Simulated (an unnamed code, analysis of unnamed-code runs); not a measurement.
# Al2O3 (R-3c):Hf_Al, thermodynamic levels from a 80-atom cell

Aim: at which Fermi levels does Hf_Al in Al2O3 (R-3c) change its charge? The model is a cell of 80 host atoms with 1 Al taken out and 1 Hf put in.

Method: place-levels on PBE runs: charge-transition levels and formation energies with image-charge correction and potential alignment at the atomic sites; PAW set soft_1, in the unnamed code.

Experimental background.

For Al2O3, alpha (corundum) (high-purity reference sample), “Multi-petahertz electron interference in Cr:Al2O3 solid-state material” (2018, pmc:5906618) quotes earlier work: band gap (optical band gap of host from absorption) 8.7 eV [literature value quoted for a high-purity sample; optical absorption edge, temperature …].

### 1. Starting point

The cell holds 80 atoms: 31 Al, 1 Hf and 48 O. Its edges and angles: a = 10.361 Å, b = 10.361 Å, c = 10.361 Å, α = 55.3°, β = 55.3°, γ = 55.3°. It derives from Al2O3 (space group R-3c). Nearest the centre at fractional (0.426, 0.426, 0.426): Hf2 at 0.00 Å, O49 at 1.87 Å, O26 at 1.87 Å, O20 at 1.87 Å, O18 at 1.99 Å, O25 at 1.99 Å, O47 at 1.99 Å, Al1 at 2.68 Å.

Screening for the image-charge correction: ε∞ = (3.29, 3.29, 3.26), ε0 = (9.66, 9.66, 11.75), from a response run on this crystal (DFPT, PBEsol) at that run's own cell.

The cell's shortest repeat is 9.6 Å.

### 2. The runs of each charge state

A transition level is the Fermi level at which two charge states cost the same, so each charge needs its own total energy, at its own relaxed structure.

Each atom starts 0.05 Å or so off its site in a random direction: a symmetric start keeps its symmetry, and would miss off-centre moves and Jahn–Teller distortions. Forces are taken at the zone centre alone. The cell holds 1 electron fewer than the neutral one, with a uniform background that keeps it neutral on the whole.

The sampling was tested on the host first: at the k-points planned (1x1x1 Gamma-centred) its energy lies 0.006 eV an atom from the dense-mesh value, under the bound of 0.02 eV set for this test; that bounds the host's error, not the defect's.

One of the inputs; charge, spin and start change from state to state.

File qp1.relax_smeared/input.yaml:

```yaml
crystal:
  lattice:
    - [4.80788353, 2.77583285, 8.7484142]
    - [-4.80788353, 2.77583285, 8.7484142]
    - [0.0, -5.5516657, 8.7484142]
  atoms:
    - { symbol: Al, position: [0.32394385, 0.32394385, 0.32394385] }
    - { symbol: Hf, position: [0.42605615, 0.42605615, 0.42605615] }
[... 8 atom lines left out ...]
    - { symbol: Al, position: [0.32394385, 0.32394385, 0.82394385] }
[... 4 atom lines left out ...]
    - { symbol: O, position: [0.47192543, 0.125, 0.77807457] }
[... 1 atom line left out ...]
    - { symbol: O, position: [0.375, 0.22192543, 0.52807457] }
[... 1 atom line left out ...]
    - { symbol: O, position: [0.27807457, 0.47192543, 0.625] }
    - { symbol: Al, position: [0.32394385, 0.82394385, 0.32394385] }
[... 3 atom lines left out ...]
    - { symbol: O, position: [0.22192543, 0.52807457, 0.375] }
    - { symbol: O, position: [0.47192543, 0.625, 0.27807457] }
[... 2 atom lines left out ...]
    - { symbol: O, position: [0.125, 0.77807457, 0.47192543] }
[... 3 atom lines left out ...]
    - { symbol: Al, position: [0.07394385, 0.57394385, 0.57394385] }
[... 4 atom lines left out ...]
    - { symbol: O, position: [0.375, 0.72192543, 0.52807457] }
[... 2 atom lines left out ...]
    - { symbol: Al, position: [0.82394385, 0.32394385, 0.32394385] }
[... 5 atom lines left out ...]
    - { symbol: O, position: [0.52807457, 0.375, 0.22192543] }
[... 1 atom line left out ...]
    - { symbol: O, position: [0.625, 0.27807457, 0.47192543] }
    - { symbol: O, position: [0.77807457, 0.47192543, 0.125] }
[... 2 atom lines left out ...]
    - { symbol: Al, position: [0.57394385, 0.07394385, 0.57394385] }
[... 3 atom lines left out ...]
    - { symbol: O, position: [0.52807457, 0.375, 0.72192543] }
[... 5 atom lines left out ...]
    - { symbol: Al, position: [0.57394385, 0.57394385, 0.07394385] }
[... 1 atom line left out ...]
    - { symbol: O, position: [0.72192543, 0.52807457, 0.375] }
[... 14 atom lines left out ...]
    - { symbol: O, position: [0.77807457, 0.97192543, 0.625] }
  host:
    repeats: [2, 2, 2]
    atoms:
      - { symbol: Al, position: [0.64788771, 0.64788771, 0.64788771] }
      - { symbol: Al, position: [0.85211229, 0.85211229, 0.85211229] }
      # ... 8 more atoms of the perfect host
total_charge: 1
basis:
  ecutwfc: 420
  xc_grid: 2
hamiltonian:
  xc: pbe
  pseudopotentials: { kind: paw, paw: { folder: soft_1 } }
kpoints:
  mp_grid: { grid: [1, 1, 1] }
scf:
  occupations: { method: fermi_dirac, width: 0.01 }
  max_iter: 100
output:
  forces: true
  charged_corrections:
    epsilon: [3.29, 3.29, 3.26]
    static_epsilon: [9.66, 9.66, 11.75]
    defect_position: [0.426056, 0.426056, 0.426056]
relax:
  f_tol: 0.01
  max_steps: 80
  random_displacement: { amplitude: 0.05, seed: 2022 }
checkpoint:
  write: "../qp1.relax_smeared.run"
  compress: false
  write_wavefunctions: true
  write_every: 100000
```

On the command line:

```console
> dft run input.yaml --threads 4 --pin off --max-ram 7536MiB --backend cpu --events-out ev --progress --plain --runs-dir out
```

The run of this state that the levels use, under PBE:

File qp1.point/input.yaml:

```yaml
crystal:
  checkpoint: "../qp1.relax_smeared.run"
  host: checkpoint
total_charge: 1
basis:
  ecutwfc: 420
  xc_grid: 2
hamiltonian:
  xc: pbe
  pseudopotentials: { kind: paw, paw: { folder: soft_1 } }
kpoints:
  mp_grid: { grid: [1, 1, 1] }
scf:
  occupations: { method: fermi_dirac, width: 0.01 }
  max_iter: 100
output:
  forces: true
  eigenvalues: true
  charged_corrections:
    epsilon: [3.29, 3.29, 3.26]
    static_epsilon: [9.66, 9.66, 11.75]
    defect_position: [0.426056, 0.426056, 0.426056]
  eigenstates: { localisation: true }
  populations: true
  band_densities: [{ bands: [v1, v1] }, { bands: [c1, c1] }]
  write_density: true
  write_potential: true
  volumetric_format: npy
checkpoint:
  read: "../qp1.relax_smeared.run"
  write: "../qp1.point.run"
  compress: false
  write_wavefunctions: false
  write_every: 100000
```

Relaxations under PBE at the zone centre alone; times on 4 threads of Arm Neoverse V1, shared host:

| charge | moment (μB) | occupations | outcome | steps | largest displacement against the far atoms (Å) | time |
| --- | --- | --- | --- | --- | --- | --- |
| 0 | 1 | fermi-dirac | converged | 7 | 0.22 | 1.7 min |
| +1 | 0 | fermi-dirac | converged | 5 | 0.16 | 27 s |

Single points under PBE at the zone centre alone; times on 4 threads of Arm Neoverse V1, shared host:

| charge | moment (μB) | occupations | outcome | time |
| --- | --- | --- | --- | --- |
| 0 | 1 | fermi-dirac | converged | 25 s |
| +1 | 0 | fermi-dirac | converged | 8.8 s |

Distances (Å) from Hf2 to the nearest atoms after relaxation with PBE:

| charge | moment (μB) | 1. | 2. | 3. | 4. | 5. | 6. |
| --- | --- | --- | --- | --- | --- | --- | --- |
| 0 | 1 | O 2.01 | O 2.01 | O 2.01 | O 2.20 | O 2.20 | O 2.20 |
| +1 | 0 | O 1.99 | O 1.99 | O 1.99 | O 2.14 | O 2.14 | O 2.14 |

### 3. Levels against the band edges, PBE

A charged cell interacts with its images and the background, and its potential has another zero than the host's. place-levels removes the first by a point-charge model, screened by the static dielectric constant since the ions have relaxed around the charge, and the second by comparing potentials at atoms far from the defect.

The host is a run of the defect-free crystal in the same cutoffs, grids and k-points, so that basis and sampling errors cancel in part in the differences. The host is run in a cell of 10 atoms on a matching mesh. Its band edges are searched through the zone by a band path, so the gap is smaller than, or equal to, that on the mesh. Chemical potentials are energies per atom of Al (fcc) and Hf (hcp), run with the same functional and cutoff.

File levels.point.yaml:

```yaml
host:
  run: host.point.run
states: [q0_M1.point.run, qp1.point.run]
geometry_from:
  q0_M1.point.run: q0_M1.relax_smeared.run
  qp1.point.run: qp1.relax_smeared.run
  host.point.run: host.relax.run
chemical_potentials:
  Al:
    energy: -537.508808
    dataset: <sha256 of the dataset>
  Hf:
    energy: -15722.208046
    dataset: "<sha256 of the dataset>"
epsilon: [3.29, 3.29, 3.26]
static_epsilon: [9.66, 9.66, 11.75]
vertical:
  - { from: qp1.point.run, to: qp1.point_neutral.run }
```

On the command line:

```console
> dft place-levels levels.point.yaml -- --threads 4 --pin off --max-ram 7536MiB
```

Numbers of over 12 decimals in the logs are rounded to 6 here.

The program printed:

```text
[... repeated set-up lines and file paths are left out, and long positions are rounded to six places ...]
(+1/0) 5.372 eV above the valence edge, 0.478 eV under the conduction edge
formation energy of charge +1: -2.210 eV with the Fermi level at the valence edge
formation energy of charge 0: +3.162 eV with the Fermi level at the valence edge
vertical +1 to 0: no energy, since no alignment is typed
  the change from vertical[0].from (qp1.point.run) to vertical[0].to (qp1.point_neutral.run): by its potential at epsilon [3.29, 3.29, 3.26] it stands at 0.459 0.457 0.459, with an rms radius of about 3.6 Å (2.1 2.1 2.1 Å across the planes of the cell's [...]
  edges by pbe, gap 5.851 eV; the host is sampled to repeats of 9.62 Å
  the defect's cells are sampled to repeats of 9.62 Å, like sampling
  charge +1: -59751.0559 eV with its correction of +0.653 eV, at epsilon [9.66, 9.66, 11.75], aligned at sites: +0.4258 eV, mean over 29 atomic sites at or beyond 4.81 Å from the defect at [0.4261, 0.4261, 0.4261], with +0.000000 for the charge's moments and [...]
  charge 0: +0.000 eV for its dipole among its images, +0.000 omitted
  of states[1] (qp1.point.run): it parts from the run at its places by a charge that spreads by about 2.1 Å along one vector (1.4 Å or more is wide), by its potential at epsilon [3.29, 3.29, 3.26], taken for that of held ions (one typed too small widens it), [...]
  of states[0] (q0_M1.point.run): its only k-point is the zone centre, where a defect's energies can be off by tenths of an eV or more: see "From the zone centre to a mesh" in the quickstart; [...]
  of vertical[0].from (qp1.point.run): its only k-point is the zone centre, where a defect's energies can be off by tenths of an eV or more: see "From the zone centre to a mesh" in the quickstart; [...]
  of vertical[0].to (qp1.point_neutral.run): its only k-point is the zone centre, where a defect's energies can be off by tenths of an eV or more: see "From the zone centre to a mesh" in the quickstart; stability_check_not_made
```

The job ended after 0.22 s (4 threads of Arm Neoverse V1, shared host).

Levels between the charges placed, in eV above the valence top:

|  | gap (eV) | (+1/0) |
| --- | --- | --- |
| PBE | 5.85 | 5.37 |

Corrections by state:

| charge | moment (μB) | image terms and alignment (eV) | band filling (eV) | ε used | over the lowest of its charge, as the program ranks them, band filling apart (eV) |
| --- | --- | --- | --- | --- | --- |
| +1 | 0.0 | 0.653 | - | principal values (9.66, 9.66, 11.75) | 0.000 |
| 0 | 1.0 | 0.000 | - | - | 0.000 |

The charged structures listed were also run neutral, and place-levels reads from each pair, by the potential or the spins, how wide the charge is by which they differ; that can be the carrier of either run.

| charge | rms radius (Å) | spread where it is widest against the cell (Å) | wide from (Å) | reading |
| --- | --- | --- | --- | --- |
| +1 | 3.6 | 2.10 | 1.37 | wide |

The neutral runs of these pairs need not share the spin of the lowest neutral state, and very wide values only mean spread over the cell.

From the program's caveats on the states, each cut to its opening words:

- charge +1: it parts from the run at its places by a charge that spreads by about 2.1 Å along one vector (1.4 Å or more is wide), by its potential at epsilon [3.29, 3.29, [...]
- charge +1, 0 (1 μB): its only k-point is the zone centre, where a defect's energies can be off by tenths of an eV or more
- charge 0 (1 μB): its alignment with the host at atomic sites is doubtful: the mean over the far sites moves by -0.0647 eV from their farther parts to their nearer, more than [...]
- charge 0 (1 μB): its displacements don't fall off away from the defect: farther atoms stand 0.014 Å off the host's places
- charge 0 (1 μB): flagged: stability check not made

The host's formation energy from the elements is -2.977 eV per atom; it sets how far the chemical potentials can move.

Limit set by the element alone; other compounds of these elements are not counted. Chemical potentials from the elements' reference states: Al 0.00 eV, O -4.96 eV, Hf 0.00 eV. Formation energy by charge state (Al-rich; gap 5.85 eV):

| charge | at valence top (eV) | at conduction bottom (eV) | correction included (eV) |
| --- | --- | --- | --- |
| +1 | -2.21 | 3.64 | 0.65 |
| 0 | 3.16 | 3.16 | 0.00 |

Fermi level (eV), lowest formation energy (eV) and a bar from the least value:
```
     0.00      -2.21 
     0.53      -1.68 ###
     1.06      -1.15 ######
     1.59      -0.62 #########
     2.13      -0.08 ############
     2.66       0.45 ###############
     3.19       0.98 ##################
     3.72       1.52 #####################
     4.26       2.05 ########################
     4.79       2.58 ###########################
     5.32       3.11 ##############################
     5.85       3.16 ##############################
```

Limit set by the element alone; other compounds of these elements are not counted. Chemical potentials from the elements' reference states: O 0.00 eV, Al -7.44 eV, Hf 0.00 eV. Formation energy by charge state (O-rich; gap 5.85 eV):

| charge | at valence top (eV) | at conduction bottom (eV) | correction included (eV) |
| --- | --- | --- | --- |
| +1 | -9.65 | -3.80 | 0.65 |
| 0 | -4.28 | -4.28 | 0.00 |

Fermi level (eV), lowest formation energy (eV) and a bar from the least value:
```
     0.00      -9.65 
     0.53      -9.12 ###
     1.06      -8.59 ######
     1.59      -8.06 #########
     2.13      -7.53 ############
     2.66      -7.00 ###############
     3.19      -6.46 ##################
     3.72      -5.93 #####################
     4.26      -5.40 ########################
     4.79      -4.86 ###########################
     5.32      -4.33 ##############################
     5.85      -4.28 ##############################
```

### 4. Outcome

| Item | Value |
| --- | --- |
| gap of the host | 5.85 eV (PBE) |
| level (plus 1/0) | 5.37 eV above the valence top |
| lowest of the charges placed, just above the valence top (0.02 eV) | +1 |
| lowest of the charges placed, just below the conduction bottom (0.02 eV) | 0 |
| lowest formation energy at mid-gap of the charges run, Al-rich | 0.72 eV |
| lowest formation energy at mid-gap of the charges run, O-rich | -6.73 eV |

What this shows: Of the charges placed (0 and +1), the lowest changes at 5.37 eV (+1/0) above the valence top, in a gap of 5.85 eV. (+1/0) lies nearer to a band edge than the share of the finite-size correction in it (0.65 eV), and that correction holds for a localised charge alone. Charges above +1 and below 0 were not placed, so these runs say nothing of levels that involve them. States placed: +1 at 0 μB; 0 at 1 μB. Other spin states or structures, where not listed, weren't placed. Hf is taken at its element; compounds, which aren't counted here, bound the chemical potentials and would shift these formation energies. The lowest formation energy (O-rich) is negative across the gap, so the defect would form by itself: these chemical potentials lie beyond what competing compounds allow, or the host is unstable against it. The program doubts the alignment of potentials for at least one state, a sign that the cell is small. What this leaves open: sampling at the zone centre alone can move energies of charged and open-shell states by tenths of an eV or more in cells of this size; PBE makes the gap too small and tends to spread out bound carriers; where a gas molecule sets a chemical potential or the host's formation energy, its binding is uncorrected; spin–orbit coupling, which can matter with heavy atoms, is left out.

Computed beside measured:

```
                                                                                                 quantity  measured              PBE
band gap (least gap of the host; the measured gap is an optical one, which needn't be the least gap) (eV)       8.7  5.85 (-2.85 eV)
```

Measured values from pmc:5906618 (2018).

**Verdict.** The band gap is off by -2.85 eV: a clear miss. Local and semilocal functionals usually give gaps below the measured ones. An optical gap can lie under the band gap by the exciton's binding. Zero-point and thermal motion shift the measured gap.

[Logs are printed without paths, hosts, clocks, repeated set-up lines and the standing remarks that a program may print on its own settings, such as how far it seeks lower states.]

[Hosts, paths, dates, database ids (printed as entryN), source tags and the programs' standing remarks are cut or masked in the printed files.]

[Where a table of states has a column of steps, it counts the stored structures, which are thinned; the runs took as many ionic steps or more.]

[A defect's name tells the site on which it was built; relaxed atoms can leave that site.]

[For some hosts the program warned that the k-mesh of the response run may be too coarse for force constants and the static dielectric constant; such warnings are not shown here.]
